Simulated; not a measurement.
**Do the potentials matter for GW? AlAs (F-43m) at Γ**

How far do the atomic datasets move the G0W0 levels of AlAs (F-43m)?

Program: an electronic-structure code. Level of theory: G0W0 on PBE, plane waves, several kinds of atomic data. Results are calculated unless marked as measured.

## Step 1: The structure

It takes space group F-43m (No. 216, cubic). The conventional cell has a = 5.661 Å, b = 5.661 Å, c = 5.661 Å, α = 90.00°, β = 90.00°, γ = 90.00°. Nearest to Al lie 4 As at 2.45 Å. Nearest to As lie 4 Al at 2.45 Å. Farther neighbours are not listed.

The cell and positions come from the Crystallography Open Database and are kept as given unless a step says otherwise.

## Step 2: PAW set soft_1 data

G0W0 replaces the xc potential by the self-energy, built once from these orbitals. Only a window of levels is corrected, while the sums run over the empty bands that the input names. This step takes PAW set soft_1 files.

This step: G0W0 on PBE, plane waves, PAW; PAW set soft_1.

input.yaml reads:

```yaml
crystal:
  lattice:
    - [0.0, 2.8304, 2.8304]
    - [2.8304, 0.0, 2.8304]
    - [2.8304, 2.8304, 0.0]
  atoms:
    - { symbol: Al, position: [0.0, 0.0, 0.0] }
    - { symbol: As, position: [0.25, 0.25, 0.25] }
kpoints:
  mp_grid: { grid: [4, 4, 4] }
hamiltonian:
  xc: pbe
  pseudopotentials: { kind: paw, paw: { folder: soft_1 } }
scf:
  occupations: { method: fixed }
gw:
  n_empty_bands: 189
  ecut_chi: 150.0
  qp_bands: [v6, c3]
  qp_kpoints: [[0, 0, 0]]
  screening: { model: contour_deformation }
```

Launch:

```console
$ dft run input.yaml --threads 3 --pin off --max-ram 92160MiB --backend cuda --events-out ev --progress --plain --runs-dir out --devices 1 --max-vram 13GiB
```

Numbers of over 12 decimals in the logs are rounded to 6 here.

What it wrote:

```text
GPUs: using 1 of 1 available (devices: 1).
Engine: dft, x86_64-unknown-linux-gnu
Pseudopotentials: kind: paw
Pseudopotential: Al, paw, valence charge 3, recommended cutoff 420 eV (normal), soft_1/Al.paw
Pseudopotential: As, paw, valence charge 15, recommended cutoff 420 eV (normal), soft_1/As.paw
Functional definition: PBE
  parameter kappa = 0.804
  parameter beta = 0.066725
  exchange = pbe_x(kappa = kappa, mu = beta*pi^2/3)
  correlation = pbe_c(beta = beta)
device memory: the entry about to start is reckoned to put 0.8 GiB on a device that reports 54.2 GiB free (of which the cap on the GPU budget leaves the run 13.0 GiB)
GPU FFT provider: cuFFT
GPU libraries: cuBLAS 13.8.2, cuFFT 12.4.0, cuSOLVER 12.3.4
Crystal: 2 atoms, lattice volume = 45.350 Å³
Basis set: ecut = 420 eV, 893 PW (Γ)
Bands: 13, of which v1, the nominal top of the filled ones, is band 9 counted from 1 (8 counted from 0)
Symmetry: 24 space group operations
Space group: F-43m (ITA 216), of the structure as read, at distance tolerance 3.6e-5 Å
k-points: 8 of 64 (time reversal used)
Non-local potential: Al, projectors of the file, l = 0: 2, l = 1: 2, l = 2: 1
Non-local potential: As, projectors of the file, l = 0: 2, l = 1: 2, l = 2: 3, l = 3: 1
PAW form: soft (Blöchl's): semilocal exchange-correlation on the pseudo side does not see the compensation charge
PAW one-centre angular grid: Al, 110 points (default); XC on 64 Gauss nodes
PAW one-centre angular grid: As, 590 points (default); XC on 64 Gauss nodes
Initial density: superposition of atomic densities (chi_scale 0.1, normalization cell, long waves kept (reshape's long-wave potential 0.00 eV rms))
Initial wavefunctions: pseudopotential atomic-orbital guess
GPU buffer pool allocated for 19683 grid points (all kernels)
GPU transforms: local potential and band sums: pruned to the plane-wave sphere, on 25×27×27
Functional: x = pbe(κ = 0.804, μ = 0.219515), c = pbe(β = 0.066725)
SCF iter   1: F=—  HF=-5394.641825 eV  |F-HF|=—  |Δ(HF+E_count)|=         —  Δρ=3.79e-2  dr2=7.48e-1  ethr=3.10e-3  ⟨swp⟩=4.4  Hψ=530  notcnv=0  defer=12
preconditioner: auto → none  [insulator: Δε(μ)=1.808 eV  Ē_g=10.031 eV  n_scr=14 (ndim 8)  ℏωp=15.6 eV  f_vac=0.000  ε∞_Penn≈3.4]
SCF iter   2: F=—  HF=-5394.506983 eV  |F-HF|=—  |Δ(HF+E_count)|=   1.35e-1  Δρ=1.74e-2  dr2=1.03e-1  ethr=3.10e-3  ⟨swp⟩=2.1  Hψ=198  notcnv=0  defer=9
SCF iter   3: F=—  HF=-5394.497754 eV  |F-HF|=—  |Δ(HF+E_count)|=   9.23e-3  Δρ=4.40e-3  dr2=9.99e-3  ethr=5.72e-4  ⟨swp⟩=3.0  Hψ=198  notcnv=0  defer=10
SCF iter   4: F=—  HF=-5394.495044 eV  |F-HF|=—  |Δ(HF+E_count)|=   2.71e-3  Δρ=8.69e-4  dr2=1.81e-4  ethr=5.55e-5  ⟨swp⟩=2.1  Hψ=197  notcnv=0  defer=12
SCF iter   5: F=—  HF=-5394.495109 eV  |F-HF|=—  |Δ(HF+E_count)|=   6.53e-5  Δρ=2.09e-4  dr2=8.05e-6  ethr=1.01e-6  ⟨swp⟩=2.1  Hψ=149  notcnv=0  defer=12
SCF iter   6: F=—  HF=-5394.495118 eV  |F-HF|=—  |Δ(HF+E_count)|=   8.20e-6  Δρ=2.47e-5  dr2=1.45e-7  ethr=4.47e-8  ⟨swp⟩=2.4  Hψ=139  notcnv=0
SCF iter   7: F=-5394.495118 eV  HF=-5394.495118 eV  |F-HF|=1.27e-9  |Δ(HF+E_count)|=   2.49e-7  Δρ=1.66e-6  dr2=1.59e-9  ethr=5.56e-10  ⟨swp⟩=4.6  Hψ=473  notcnv=0
SCF 1 converged in 7 iterations: F = -5394.495118 eV  dr2 = 1.59e-9
[...]
device memory: the entry about to start is reckoned to put 1.3 GiB on a device that reports 54.1 GiB free (of which the cap on the GPU budget leaves the run 13.0 GiB)
NSCF: frozen V_eff on 8 k-points
[...]
device memory: the entry about to start is reckoned to put 3.2 GiB on a device that reports 54.1 GiB free (of which the cap on the GPU budget leaves the run 13.0 GiB)
NSCF: frozen V_eff on 8 k-points
G₀W₀ screening: q 1/8
[... further progress lines ...]
device memory: the entry about to start is reckoned to put 0.3 GiB on a device that reports 51.6 GiB free (of which the cap on the GPU budget leaves the run 13.0 GiB)
NSCF: frozen V_eff on 1 k-points
SCF converged after 7 iterations
Free energy (F): -5394.495118 eV
Harris-Foulkes:  -5394.495118 eV  (|F-HF|=1.27e-9)
Internal energy: -5394.495118 eV  (E = F + TS)
E sigma→0 (E₀):  -5394.495118 eV
Fermi energy:    6.149239 eV
--- Per-component energies (eV) ---
  E_band       = -269.766498
  E_kinetic    = 121.427768
  E_local      = -2381.198631  (includes V_loc(G=0)·N_el)
  E_nonlocal   = -383.223455
  E_hartree    = 1296.310002
  E_xc         = -108.461595
  E_vxc        = -103.407073  (∫ρ·V_xc dr)
  E_paw        = -2483.013144  (= ΣΔE_a)
  E_vpaw       = -115.983507  (= ΣTr[D̂ρ^β])
  E_aug_tail   = -0.000005  (compensation charges beyond the density's cutoff)
  E_ewald      = -1456.336059
  E_smearing   = -0.000000  (= −TS)
  E_closure    = 0.000000  (closes the sum)
  Σ components = -5394.495118   (vs F -5394.495118, Δ=0.00e0)
--- Band table (eV; the first three rows and the last of 8) ---
  k-point 0: bands = [... 5 lower, -5.7126, 6.1492, 6.1492, 6.1492, 8.1991, 10.4253, 10.4253, 10.4253]
  k-point 1: bands = [... 5 lower, -5.1349, 2.7612, 5.6700, 5.6700, 8.7571, 11.0479, 11.0479, 12.5997]
  k-point 2: bands = [... 5 lower, -4.2908, 0.5743, 5.3241, 5.3241, 8.2823, 10.8145, 10.8145, 13.8912]
  k-point 7: bands = [... 5 lower, -3.7075, 1.0546, 2.9705, 3.3229, 10.4642, 11.7859, 11.8398, 12.1983]
--- G₀W₀: contour deformation, 7 samples at zero and on the imaginary axis and 6 off it, 64 q-points, 189 empty bands' worth ---
  eigenvalues of the whole cell's RPA ε∞ on this k-mesh (on a slab, of 1 + 4πα/V) = 14.3377, 14.3377, 14.3377; static W/v taken at q = 0 is 0.069746
  bands read: the sum over 198 bands ends inside a degenerate multiplet in 1 slot, whose members it reads at an even weight; the widest, k=2: bands 198 to 199 (counted from 1) at 1/2 each
  `?` marks the rows in doubt; gw_qp.tsv's column doubts and the gw_qp event give each row's grounds
    ik  band        ε_KS         Σx   Σc(E_QP)       V_xc       Z   E_QP_lin       E_QP  E_QP is
     0     4    -28.1688   -67.6461    12.7403   -51.1143  0.6793   -32.4002   -31.9602  root ?
     0     5    -28.1688   -67.6461    12.7403   -51.1143  0.6793   -32.4002   -31.9602  root ?
     0     6     -5.7126   -20.7489     6.3783   -13.7211  0.6461    -6.3875    -6.3621  root
     0     7      6.1492   -15.9820     1.3347   -13.9400  0.7697     5.4357     5.4419  root
     0     8      6.1492   -15.9820     1.3347   -13.9400  0.7697     5.4357     5.4419  root
     0     9      6.1492   -15.9820     1.3347   -13.9400  0.7697     5.4357     5.4419  root
     0    10      8.1991    -9.3900    -4.2008   -13.8754  0.7803     8.4847     8.4838  root
     0    11     10.4253    -6.5894    -4.4444   -11.1964  0.7635    10.5883    10.5879  root
     0    12     10.4253    -6.5894    -4.4444   -11.1964  0.7635    10.5883    10.5879  root
```

Elapsed: 6 s, on 1 × NVIDIA H100 80GB HBM3 (shared by 6 runs) with 3 threads of AMD EPYC 7R13 (Zen 3), shared host; peak memory 1.1 GiB.

This step gave:

```
bands summed                                 : 198
RPA ε∞ on this mesh (eigenvalues)            : 14.34, 14.34, 14.34
plane waves in the screening matrix          : 169
q-points in the mesh                         : 64
least direct G0W0 gap on the computed points : 3.042 eV
```

## Step 3: Hard PAW data

This step: G0W0 on PBE, plane waves, PAW.

Changes to input.yaml since step 2:

```diff
@@ -12,3 +12,3 @@
   xc: pbe
-  pseudopotentials: { kind: paw, paw: { folder: soft_1 } }
+  pseudopotentials: { kind: paw, source: dft }
 scf:
```

What it wrote:

```text
GPUs: using 1 of 1 available (devices: 1).
[...]
GPU FFT provider: cuFFT
GPU libraries: cuBLAS 13.8.2, cuFFT 12.4.0, cuSOLVER 12.3.4
Crystal: 2 atoms, lattice volume = 45.350 Å³
Basis set: ecut = 900 eV, 2733 PW (Γ)
Bands: 17, of which v1, the nominal top of the filled ones, is band 13 counted from 1 (12 counted from 0)
[... 1 set-up line left out ...]
[...]
k-points: 8 of 64 (time reversal used)
[...]
GPU buffer pool allocated for 64000 grid points (all kernels)
[...]
SCF iter   1: F=—  HF=-7288.287397 eV  |F-HF|=—  |Δ(HF+E_count)|=         —  Δρ=4.51e-2  dr2=6.89e-1  ethr=3.10e-3  ⟨swp⟩=5.1  Hψ=632  notcnv=0  defer=8
[...]
SCF iter   7: F=-7288.114542 eV  HF=-7288.114542 eV  |F-HF|=3.08e-9  |Δ(HF+E_count)|=   2.63e-7  Δρ=4.19e-6  dr2=5.42e-9  ethr=3.85e-10  ⟨swp⟩=6.9  Hψ=736  notcnv=0
SCF 1 converged in 7 iterations: F = -7288.114542 eV  dr2 = 5.42e-9
[...]
NSCF: frozen V_eff on 8 k-points
[...]
G₀W₀ screening: q 1/8
[... further progress lines ...]
[...]
SCF converged after 7 iterations
Free energy (F): -7288.114542 eV
[...]
Internal energy: -7288.114542 eV  (E = F + TS)
E sigma→0 (E₀):  -7288.114542 eV
Fermi energy:    7.120916 eV
[...]
--- Band table (eV; the first three rows and the last of 8) ---
  k-point 0: bands = [... 9 lower, -4.7476, 7.1209, 7.1209, 7.1209, 9.1670, 11.3922, 11.3922, 11.3922]
  k-point 1: bands = [... 9 lower, -4.1689, 3.7294, 6.6402, 6.6402, 9.7240, 12.0178, 12.0178, 13.5700]
  k-point 2: bands = [... 9 lower, -3.3233, 1.5407, 6.2935, 6.2935, 9.2496, 11.7863, 11.7863, 14.8647]
  k-point 7: bands = [... 9 lower, -2.7389, 2.0206, 3.9387, 4.2897, 11.4397, 12.7553, 12.8105, 13.1724]
[...]
0     8    -27.2006   -67.6388    12.7193   -51.1095  0.6793   -31.4595   -31.0106  root ?
     0     9    -27.2006   -67.6388    12.7193   -51.1095  0.6793   -31.4595   -31.0106  root ?
     0    10     -4.7476   -20.7753     6.3607   -13.7416  0.6531    -5.4500    -5.4207  root
     0    11      7.1209   -15.9833     1.3143   -13.9492  0.7706     6.3947     6.4011  root
     0    12      7.1209   -15.9833     1.3143   -13.9492  0.7706     6.3947     6.4011  root
     0    13      7.1209   -15.9833     1.3143   -13.9492  0.7706     6.3947     6.4011  root
     0    14      9.1670    -9.3480    -4.2511   -13.8324  0.7814     9.4010     9.4004  root
     0    15     11.3922    -6.6041    -4.4786   -11.2154  0.7649    11.5251    11.5249  root
     0    16     11.3922    -6.6041    -4.4786   -11.2154  0.7649    11.5251    11.5249  root
```

Elapsed: 11 s, on 1 × NVIDIA H100 80GB HBM3 (shared by 6 runs) with 3 threads; peak memory 1.1 GiB; 9.7 s of CPU time.

Numbers from this step:

- bands summed: 202
- RPA ε∞ on this mesh (eigenvalues): 14.41, 14.41, 14.41
- plane waves in the screening matrix: 169
- q-points in the mesh: 64
- least direct G0W0 gap on the computed points: 2.999 eV

## Step 4: Norm-conserving data

This step: G0W0 on PBE, plane waves, norm-conserving pseudopotentials.

Changes to input.yaml since step 3:

```diff
@@ -12,3 +12,3 @@
   xc: pbe
-  pseudopotentials: { kind: paw, source: dft }
+  pseudopotentials: { kind: nc }
 scf:
```

What it wrote:

```text
GPUs: using 1 of 1 available (devices: 1).
[...]
GPU FFT provider: cuFFT
GPU libraries: cuBLAS 13.8.2, cuFFT 12.4.0, cuSOLVER 12.3.4
Crystal: 2 atoms, lattice volume = 45.350 Å³
Basis set: ecut = 1142.878222 eV, 3943 PW (Γ)
Bands: 13, of which v1, the nominal top of the filled ones, is band 9 counted from 1 (8 counted from 0)
[... 1 set-up line left out ...]
[...]
k-points: 8 of 64 (time reversal used)
[...]
0     7      6.5371   -15.9631     1.3311   -13.9393  0.7696     5.8383     5.8443  root
     0     8      6.5371   -15.9631     1.3311   -13.9393  0.7696     5.8383     5.8443  root
     0     9      6.5371   -15.9631     1.3311   -13.9393  0.7696     5.8383     5.8443  root
     0    10      8.5743    -9.3846    -4.1867   -13.8838  0.7803     8.8880     8.8869  root
     0    11     10.8081    -6.6106    -4.4456   -11.2274  0.7635    10.9797    10.9793  root
     0    12     10.8081    -6.6106    -4.4456   -11.2274  0.7635    10.9797    10.9793  root
[key lines of the parts left out:]
SCF converged after 6 iterations
Free energy (F): -3054.360773 eV
Fermi energy:    6.537056 eV
```

Run time: 12 s. Hardware: 1 × NVIDIA H100 80GB HBM3 (shared by 6 runs) with 3 threads; peak memory 1.1 GiB; 11 s of CPU time.

Numbers from this step:

* bands summed: 198
* RPA ε∞ on this mesh (eigenvalues): 14.42, 14.42, 14.42
* plane waves in the screening matrix: 169
* least direct G0W0 gap on the computed points: 3.043 eV

## Step 5: All-electron data

This step: G0W0 on PBE, plane waves, all-electron datasets made for the crystal.

Changes to input.yaml since step 4:

```diff
@@ -12,3 +12,3 @@
   xc: pbe
-  pseudopotentials: { kind: nc }
+  pseudopotentials: { kind: all_electron }
 scf:
```

What it wrote:

```text
GPUs: using 1 of 1 available (devices: 1).
[...]
GPU FFT provider: cuFFT
GPU libraries: cuBLAS 13.8.2, cuFFT 12.4.0, cuSOLVER 12.3.4
Crystal: 2 atoms, lattice volume = 45.350 Å³
Basis set: ecut = 2700 eV, 14331 PW (Γ), exchange–correlation on 144×144×144 points (8 copies of the dense FFT grid, shifted against one another)
Bands: 28, of which v1, the nominal top of the filled ones, is band 23 counted from 1 (22 counted from 0)
[...]
0    21      8.4766   -15.9872     1.3224   -13.9583  0.7708     7.7639     7.7701  root
     0    22      8.4766   -15.9872     1.3224   -13.9583  0.7708     7.7639     7.7701  root
     0    23      8.4766   -15.9872     1.3224   -13.9583  0.7708     7.7639     7.7701  root
     0    24     10.5236    -9.3487    -4.2700   -13.8411  0.7817    10.7465    10.7459  root
     0    25     12.7480    -6.6029    -4.4897   -11.2160  0.7652    12.8716    12.8714  root
     0    26     12.7480    -6.6029    -4.4897   -11.2160  0.7652    12.8716    12.8714  root
[key lines of the parts left out:]
SCF converged after 7 iterations
Free energy (F): -68132.297958 eV
Fermi energy:    8.476647 eV
```

It took 22 s on 1 × NVIDIA H100 80GB HBM3 (shared by 6 runs) with 3 threads; peak memory 1.9 GiB; 30 s of CPU time.

This step gave:

```yaml
bands_summed: 212
rpa_eps_infinity_on_this_mesh_eigenvalues: 14.41, 14.41, 14.41
plane_waves_in_the_screening_matrix: 169
least_direct_g0w0_gap_on_the_computed_points: 2.976 eV
```

## Step 6: The levels at Γ

PBE levels at Γ, in eV from the top filled level at Γ, which need not be the valence top:

| band | PAW set soft_1 | hard PAW | norm-conserving | all-electron |
| --- | --- | --- | --- | --- |
| v6 | -34.318 | -34.322 | -34.403 | -34.323 |
| v5 | -34.318 | -34.322 | -34.403 | -34.323 |
| v4 | -11.862 | -11.869 | -11.869 | -11.867 |
| v3 | 0.000 | 0.000 | 0.000 | 0.000 |
| v2 | 0.000 | 0.000 | 0.000 | 0.000 |
| v1 | 0.000 | 0.000 | 0.000 | 0.000 |
| c1 | 2.050 | 2.046 | 2.037 | 2.047 |
| c2 | 4.276 | 4.271 | 4.271 | 4.271 |
| c3 | 4.276 | 4.271 | 4.271 | 4.271 |

G0W0 levels at Γ, in eV from the top filled level at Γ, which need not be the valence top:

| band | PAW set soft_1 | hard PAW | norm-conserving | all-electron |
| --- | --- | --- | --- | --- |
| v6 | -37.402 | -37.412 | -37.547 | -37.151 |
| v5 | -37.402 | -37.412 | -37.547 | -37.151 |
| v4 | -11.804 | -11.822 | -11.800 | -11.846 |
| v3 | 0.000 | 0.000 | 0.000 | 0.000 |
| v2 | 0.000 | 0.000 | 0.000 | 0.000 |
| v1 | 0.000 | 0.000 | 0.000 | 0.000 |
| c1 | 3.042 | 2.999 | 3.043 | 2.976 |
| c2 | 5.146 | 5.124 | 5.135 | 5.101 |
| c3 | 5.146 | 5.124 | 5.135 | 5.101 |

Times are wall times on 1 × NVIDIA H100 80GB HBM3 (shared by 6 runs) with 3 threads of AMD EPYC 7R13 (Zen 3), shared host, good to a factor of about two.

| data | cutoff (eV) | plane waves | electrons | time | host memory (GiB) |
| --- | --- | --- | --- | --- | --- |
| PAW set soft_1 | 420 | 893 | 18.0 | 6 s | 1.1 |
| hard PAW | 900 | 2733 | 26.0 | 11 s | 1.1 |
| norm-conserving | 1143 | 3943 | 18.0 | 12 s | 1.1 |
| all-electron | 2700 | 14331 | 46.0 | 22 s | 1.9 |

## Step 7: Summary of results

```
PAW set soft_1  : direct gap at Γ 3.04 eV (start 2.05 eV)
hard PAW        : direct gap at Γ 3.00 eV (start 2.05 eV)
norm-conserving : direct gap at Γ 3.04 eV (start 2.04 eV)
all-electron    : direct gap at Γ 2.98 eV (start 2.05 eV)
settings        : 4×4×4 mesh, 189 empty bands, screening to 150 eV
```

Against the all-electron run, the direct G0W0 gap at Γ differs by +0.07 eV (PAW set soft_1), +0.02 eV (hard PAW) and +0.07 eV (norm-conserving), and the starting gap by +0.003, −0.001 and −0.01 eV. The largest difference in any level is −0.40 eV, for v6 on norm-conserving data. All runs share mesh, empty bands and screening cutoff, which are modest; harder data converge more slowly in bands, so part of the differences is basis error. The many-body steps are scalar-relativistic: spin-orbit coupling is not in them.

[Paths, hosts, dates, memory and timing lines, banners, echoed tables and standing remarks are left out of the program output.]

[Logs are printed without paths, hosts, clocks, repeated set-up lines and the standing remarks that a program may print on its own settings, such as how far it seeks lower states.]

[Runs of the session that timed out or met a known fault of the program may be left out.]

[Cells called generated may have been cut or substituted from an entry of the Crystallography Open Database or the Materials Project.]

[Hosts, paths, dates, database ids (printed as entryN), source tags and the programs' standing remarks are cut or masked in the printed files.]
